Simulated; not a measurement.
# H_i (bond centre, by P) in BP (F-43m), charge +1, part 2 of 2

One charge state (+1) of a hydrogen interstitial in BP (F-43m), run in a cell of 54 host atoms with 1 H put in.

Plane-wave PAW DFT, PBE; relaxation and single points of a defect supercell at fixed charge in a uniform background.

So far. Step 2 (Geometry, PBE): Among the bonds that opened: P10–B35 1.97 to 2.77 Å.

### 3. Levels and charges at this geometry

Level of this step: plane-wave PAW DFT, PBE; single point of a charged defect supercell on the structure relaxed with PBE; PAW set soft_1.

The relaxed structure is kept and the sampling changed to a 2×2×2 shifted mesh. This run also reports how far each state near the gap is spread.

The sampling is now a 2×2×2 shifted mesh.

The input, qp1.point/input.yaml:

```yaml
crystal:
  checkpoint: "../qp1.relax_smeared.run"
  host: checkpoint
total_charge: 1
basis:
  ecutwfc: 420
  xc_grid: 2
hamiltonian:
  xc: pbe
  pseudopotentials: { kind: paw, paw: { folder: soft_1 } }
kpoints:
  mp_grid: { grid: [2, 2, 2], shift: [0.5, 0.5, 0.5] }
scf:
  occupations: { method: fermi_dirac, width: 0.01 }
  max_iter: 60
output:
  forces: true
  eigenvalues: true
  charged_corrections:
    epsilon: 9.31
    static_epsilon: 9.42
    defect_position: [0.291667, 0.625, 0.625]
  eigenstates: { localisation: true }
  populations: true
  band_densities: [{ bands: [v1, v1] }, { bands: [c1, c1] }]
  write_density: true
  write_potential: true
  volumetric_format: npy
checkpoint:
  read: "../qp1.relax_smeared.run"
  write: "../qp1.point.run"
  compress: false
  write_wavefunctions: false
  write_every: 100000
```

On the command line:

```bash
> dft run input.yaml --threads 4 --pin off --max-ram 7536MiB --backend cpu --events-out ev --progress --plain --runs-dir out
```

Numbers of over 12 decimals in the logs are rounded to 6 here.

The log of the run:

```text
[...]
crystal.checkpoint: the structure is that of <dir>, a `relax` run, at its step 15: its result, under pbe at a charge of 1 e; 55 atoms read, 0 with a starting moment; crystal.structure_sha256 for this input is
[...]
Crystal: 55 atoms, lattice volume = 635.029 Å³
Basis set: ecut = 420 eV, 12339 PW (Γ), exchange–correlation on 144×144×144 points (8 copies of the dense FFT grid, shifted against one another)
Bands: 163, of which v1, the nominal top of the filled ones, is band 108 counted from 1 (107 counted from 0)
Symmetry: 1 space group operations
[...]
k-points: 4 of 8 (time reversal used)
[...]
Stability of the state it starts from, as read at its close in the unpolarized treatment: not read negative (Ritz values of 1 − χ₀K, real part plus size of imaginary part, from 1.0 to 1.3, by its mixing steps under no symmetry)
[...]
iter 1 solved again at ethr=2.92e-4 eV; its pass at ethr=3.10e-3 eV (dr2=6.31e-1 eV) is discarded
[...]
SCF iter   7: F=-24659.125169 eV  HF=-24659.125169 eV  |F-HF|=8.37e-11  |Δ(HF+E_count)|=   8.08e-7  Δρ=2.45e-6  dr2=6.11e-8  ethr=4.63e-11  ⟨swp⟩=17.2  Hψ=5550  notcnv=0
SCF 1 converged in 7 iterations: F = -24659.125169 eV  dr2 = 6.11e-8
[...]
SCF converged after 7 iterations
Free energy (F): -24659.125169 eV
[...]
Internal energy: -24659.125169 eV  (E = F + TS)
E sigma→0 (E₀):  -24659.125169 eV
Fermi energy:    9.306334 eV
[...]
--- Forces (eV/Å), atoms counted from 1 ---
  atom   1  B     -0.15391420    -0.09155026    -0.09169602
  atom   2  P      0.31428811     0.16659673     0.16672390
  [... 7 atoms left out ...]
  atom  10  P      0.88432211     0.88062264     0.87750846
  [... 1 atom left out ...]
  atom  12  P     -0.17914667    -0.17761531    -0.22845883
  [... 3 atoms left out ...]
  atom  16  P     -0.17903547    -0.22356412    -0.17770139
  atom  17  B      0.38865817    -0.39810071    -0.39871197
  [... 7 atoms left out ...]
  atom  25  B     -0.08183383    -0.04867960    -0.12755494
  [... 2 atoms left out ...]
  atom  28  P     -0.21578486    -0.17656214    -0.17665339
  atom  29  B     -0.39523113     0.38999929    -0.39750883
  [... 3 atoms left out ...]
  atom  33  B     -0.39419719    -0.39605611     0.39088865
  [... 1 atom left out ...]
  atom  35  B      0.44201438     0.45958797     0.47138524
  [... 19 atoms left out ...]
  atom  55  H     -0.95228314    -0.95829036    -0.96160537
  max |Σ_I F_I| component: 5.29e-5 eV/Å
--- Charged-cell corrections in eV (Makov–Payne, q = +1.000 e, ε = 9.310 of the electrons, 9.420 with the ions) ---
[...]
E_corr1          = +0.259865  (monopole, q²α_M/2εL)
  F Makov-Payne    = n/a  (the rows are of the electrons' constant alone; dft place-levels tells what screens the charge)
[...]
--- Band table (eV) ---
[...]
[... further k-points left out ...]
--- Löwdin populations: 55 sites ---
  site symbol       q [e]
     0      B      3.6200
     1      P      4.2995
  [... 7 atoms left out ...]
     9      P      4.0941
  [... 1 atom left out ...]
    11      P      4.2730
  [... 3 atoms left out ...]
    15      P      4.2733
    16      B      3.6456
  [... 7 atoms left out ...]
    24      B      3.6178
  [... 2 atoms left out ...]
    27      P      4.2739
    28      B      3.6458
  [... 3 atoms left out ...]
    32      B      3.6459
  [... 1 atom left out ...]
    34      B      3.5074
  [... 19 atoms left out ...]
    54      H      0.9496
  spilling = 0.007832 (of n_electrons = 216.000000)
--- Band densities, each state counted as filled ---
  window                                       electrons  max residual (eV)  cut levels
  bands: [v1, v1]                               2.000000             2.5e-9           1
  bands: [c1, c1]                               2.000000             2.2e-4           0
```

The job ended after 29 s (4 threads of Arm Neoverse V2, shared host; peak memory 2.1 GiB).

Under PBE at a 2×2×2 shifted mesh the largest force component on this structure is 0.96 eV/Å, so it isn't at rest in these settings.

States next to the filling edge at the first k-point, on the run's own zero (eigenstates.tsv). The participation number counts the atoms that a state is spread over, of 55; bands count from 0.

```
spin  band  energy (eV)  occupation  participation  largest share on  share
both   102        7.712        2.00           46.4               B13   0.03
both   103        8.015        2.00           52.3                B7   0.03
both   104        8.015        2.00           52.3                B3   0.03
both   105        8.224        2.00           51.2                B9   0.03
both   106        8.888        2.00           52.2               B21   0.03
both   107        8.888        2.00           52.2               B37   0.02
both   108        9.718        0.00           11.1               P10   0.25
both   109       10.807        0.00           53.3               B33   0.03
both   110       10.807        0.00           53.3               B17   0.03
both   111       10.825        0.00           46.3               B35   0.07
both   112       11.150        0.00           50.5               P18   0.03
```

Under PBE at the first k-point of a 2×2×2 shifted mesh, the highest filled state is spread over 52 of 55 atoms, and the lowest empty one, 0.83 eV above it, is spread over 11 of 55 atoms.

Löwdin populations of the atoms near the centre, and their excess over far atoms of the same element, which can also hold differences between inequivalent host sites (the log counts sites from 0):

```
atom  distance from the centre (Å)  electrons  excess
 H55                          0.15      0.950       -
 B35                          1.35      3.507  -0.112
 P10                          1.42      4.094  -0.200
 B29                          2.51      3.646   0.026
 B33                          2.51      3.646   0.026
 B17                          2.51      3.646   0.026
 P28                          2.55      4.274  -0.020
 P12                          2.56      4.273  -0.021
```

Smooth density of the highest filled band in the bc plane at fractional x = 0.292, through the centre, with atoms of P and B and H within 0.45 Å of it.

Ten steps, logarithmic in the rise over the least value, from '_' (0.00 × 1e-2 Å⁻³) to '@' (1.58 × 1e-2 Å⁻³), each cell a mean:
```
++%%@@@@@@%%++..::**@@@@@@@@%%++::::**@@@@@@@@%%++....
::**%%@@@@%%**--::--**%%@@@@@@**::::--**%%@@@@@@**--::
----++**%%%%##**++----++##%%%%##**++----++##%%%%####**
##==::--++**%%%%%%**--::--++**##%%%%**--::--++##%%@@@@
%%**--..--++##@@@@%%++::..::==**%%@@%%**--..--++%%@@@@
@@##==::..--**%%@@%%**--..__::++##@@@@##++--::==##@@@@
@@%%**++--::==##@@@@##++--..__::++##%%%%##**==::==##@@
%%@@@@%%##==::==##%%%%##**==::__::--**%%@@%%##++::==**
==%%@@@@@@##--..::==##%%%%##++::____--**%%@@@@##==::::
..++%%@@@@%%++----::++##%%%%**--____..==**%%%%%%**----
==::++##%%%%####**==::++**##**++==::....--++**######**
##==::--++##%%@@%%##--::--++**####**--....::==**%%@@@@
%%**--..--++%%@@@@%%++::..--++##%%##++--..__::++%%@@@@
@@##++--::==##@@@@@@**==::..--**%%%%##++--::..==##@@@@
@@%%##++==::==##@@@@%%**++==::--**%%%%##**++==::++##@@
@@@@@@%%##++::==##@@@@@@%%##++--::++%%@@%%%%##++--==**
**@@@@@@@@##==..::**@@@@@@@@%%++::::**@@@@@@@@##==::::
--##%%@@@@%%++--::--**%%@@@@%%**::..==**%%%%@@%%++--::
----++##%%####**++----++##%%%%##**++::--++**########**
**--::==++**%%@@%%**--::==++##%%@@%%**--::--++##%%@@%%
%%++::..--++%%@@@@%%++::..--++%%@@@@%%++::..--++%%@@@@
%%**==::..==##@@@@@@##==--::--**%%@@%%**==::..--**%%@@
@@%%**++==::++##@@@@%%##**==::--**%%@@%%##**==::==##@@
%%@@%%%%##++::==##@@@@@@%%%%**--::++%%@@@@%%##++::--**
```
Columns run along b (9.6 Å), rows up along c (9.6 Å). Atoms in or near the plane, at fractional coordinates: P at (0.25, 0.25), P at (0.25, 0.58), P at (0.25, 0.92), P at (0.58, 0.25), P at (0.58, 0.92), P at (0.92, 0.25), P at (0.92, 0.58), P at (0.92, 0.92), B at (0.00, 0.00), B at (0.00, 0.33), B at (0.00, 0.67), B at (0.33, 0.00), B at (0.33, 0.33), B at (0.33, 0.66) and more.

Smooth density of the lowest empty band in the bc plane at fractional x = 0.292, through the centre, with atoms of P and B and H within 0.45 Å of it.

Values in Å⁻³, 13 rows by 16 columns, each cell a mean:
```
0.00 0.00 0.00 0.00 0.00 0.00 0.00 0.00 0.00 0.01 0.01 0.00 0.00 0.00 0.00 0.00
0.00 0.00 0.00 0.00 0.01 0.00 0.00 0.00 0.00 0.00 0.01 0.01 0.00 0.00 0.00 0.00
0.00 0.00 0.00 0.00 0.00 0.00 0.00 0.00 0.00 0.01 0.01 0.01 0.01 0.00 0.00 0.00
0.01 0.01 0.00 0.01 0.01 0.00 0.00 0.01 0.01 0.04 0.10 0.04 0.02 0.01 0.00 0.00
0.01 0.03 0.01 0.02 0.04 0.01 0.00 0.03 0.07 0.04 0.13 0.13 0.02 0.01 0.01 0.01
0.01 0.01 0.01 0.01 0.02 0.01 0.01 0.02 0.06 0.13 0.05 0.02 0.02 0.01 0.00 0.01
0.00 0.00 0.00 0.00 0.00 0.00 0.01 0.05 0.05 0.04 0.06 0.01 0.00 0.00 0.00 0.00
0.00 0.00 0.00 0.00 0.00 0.00 0.00 0.01 0.02 0.01 0.01 0.01 0.00 0.00 0.00 0.00
0.00 0.00 0.00 0.00 0.00 0.00 0.00 0.00 0.00 0.01 0.01 0.00 0.00 0.00 0.00 0.00
0.00 0.00 0.00 0.00 0.00 0.00 0.00 0.00 0.01 0.03 0.04 0.02 0.00 0.01 0.00 0.00
0.00 0.00 0.00 0.00 0.00 0.00 0.00 0.00 0.00 0.01 0.01 0.01 0.00 0.00 0.00 0.00
0.00 0.00 0.00 0.00 0.00 0.00 0.00 0.00 0.00 0.02 0.03 0.01 0.00 0.00 0.00 0.00
0.00 0.00 0.00 0.00 0.00 0.00 0.00 0.00 0.01 0.01 0.02 0.01 0.00 0.00 0.00 0.00
```
Columns run along b (9.6 Å), rows up along c (9.6 Å). Atoms in or near the plane, at fractional coordinates: P at (0.25, 0.25), P at (0.25, 0.58), P at (0.25, 0.92), P at (0.58, 0.25), P at (0.58, 0.92), P at (0.92, 0.25), P at (0.92, 0.58), P at (0.92, 0.92), B at (0.00, 0.00), B at (0.00, 0.33), B at (0.00, 0.67), B at (0.33, 0.00), B at (0.33, 0.33), B at (0.33, 0.66) and more.

Valence density in the bc plane at fractional x = 0.292, through the centre, with atoms of P and B and H within 0.45 Å of it. It is the smooth field of the valence electrons, not physical close to the nuclei.

Ten even steps from '0' (0.1 e/Å³) to '9' (1.7 e/Å³), each cell a mean:
```
434443344434443354434443444
322343244322343234322343244
211133223211123223211133223
210012343210002344310012344
210001244210000245310001244
320000134310000124431000134
432101134431000123333111123
333322233343211245434432234
434443344445432269533454345
323343244334553345421244234
311133223212343232100123223
210012343210123342100002344
310001344210012454200001244
320000134310001244310000134
331101124331101234421101123
333222233333222234333222233
334443344334443344334443344
322343244323443244322343244
211133223211133233211133223
210012343210012344210012344
210001344210001344210001244
310000134310000134320000134
331100123431111134432101123
333222233333322334333322234
```
Columns run along b (9.6 Å), rows up along c (9.6 Å). Atoms in or near the plane, at fractional coordinates: P at (0.25, 0.25), P at (0.25, 0.58), P at (0.25, 0.92), P at (0.58, 0.25), P at (0.58, 0.92), P at (0.92, 0.25), P at (0.92, 0.58), P at (0.92, 0.92), B at (0.00, 0.00), B at (0.00, 0.33), B at (0.00, 0.67), B at (0.33, 0.00), B at (0.33, 0.33), B at (0.33, 0.66) and more.

From the caveats of place-levels on the PBE run of this state at a 2×2×2 shifted mesh, each cut to its opening words:

- charge +1: the host's ions (past the first shell or, of a walk that freed a part, those that it held) aren't shown at rest: they stand up to 0.088 Å off their sites, 8.01 [...]

### 4. Outcome

```json
{
  "charge": "+1",
  "total moment": "none, the run has no spin polarisation",
  "energy gained in the first finished relaxation of this state as set up": "8.87 eV, from the start as set up",
  "largest displacement from the places given at the start": "0.44 Å",
  "neighbours of H55": "B 1.20, P 1.57, P 2.45, P 2.46, P 2.46, B 2.60, B 2.61, B 2.61 Å",
  "correction by place-levels, image charge and alignment (PBE)": "0.25 eV",
  "highest filled state at the first k-point": "spread over 52 of 55 atoms",
  "lowest empty state at the first k-point": "0.83 eV above it, spread over 11 of 55 atoms"
}
```

In words: At charge +1 the cell relaxes by 8.87 eV from its start (a figure that depends in part on that start) in its first finished relaxation; after the last one (PBE) atoms stand up to 0.44 Å from the places given at the start; at the first k-point the highest filled state is spread over 52 of 55 atoms and the lowest empty one lies 0.83 eV above it. place-levels (PBE) holds charge +1 at 0 μB (lowest) and 2 μB (0.98 eV over the lowest), and puts (+1/−1) at 0.90 eV above the valence top, with a gap of 1.25 eV. The energy fell by 8.866 eV from the randomly displaced start; against the sites as typed, P10 ends farthest off, by 0.44 Å, once the mean shift is taken out. Against a neutral run at the same places, place-levels reads the difference in charge as narrow (1.02 Å where it is widest against the cell, wide from 1.36 Å); the carrier so read can be that of either run. Limits: PBE makes the gap too small and tends to spread out bound carriers; force components of up to 0.96 eV/Å remain in a run at the final settings.

[Logs are printed without paths, hosts, clocks, repeated set-up lines and the standing remarks that a program may print on its own settings, such as how far it seeks lower states.]

[Hosts, paths, dates, database ids (printed as entryN), source tags and the programs' standing remarks are cut or masked in the printed files.]

[A defect's name tells the site on which it was built; relaxed atoms can leave that site.]

[For some hosts the program warned that the k-mesh of the response run may be too coarse for force constants and the static dielectric constant; such warnings are not shown here.]
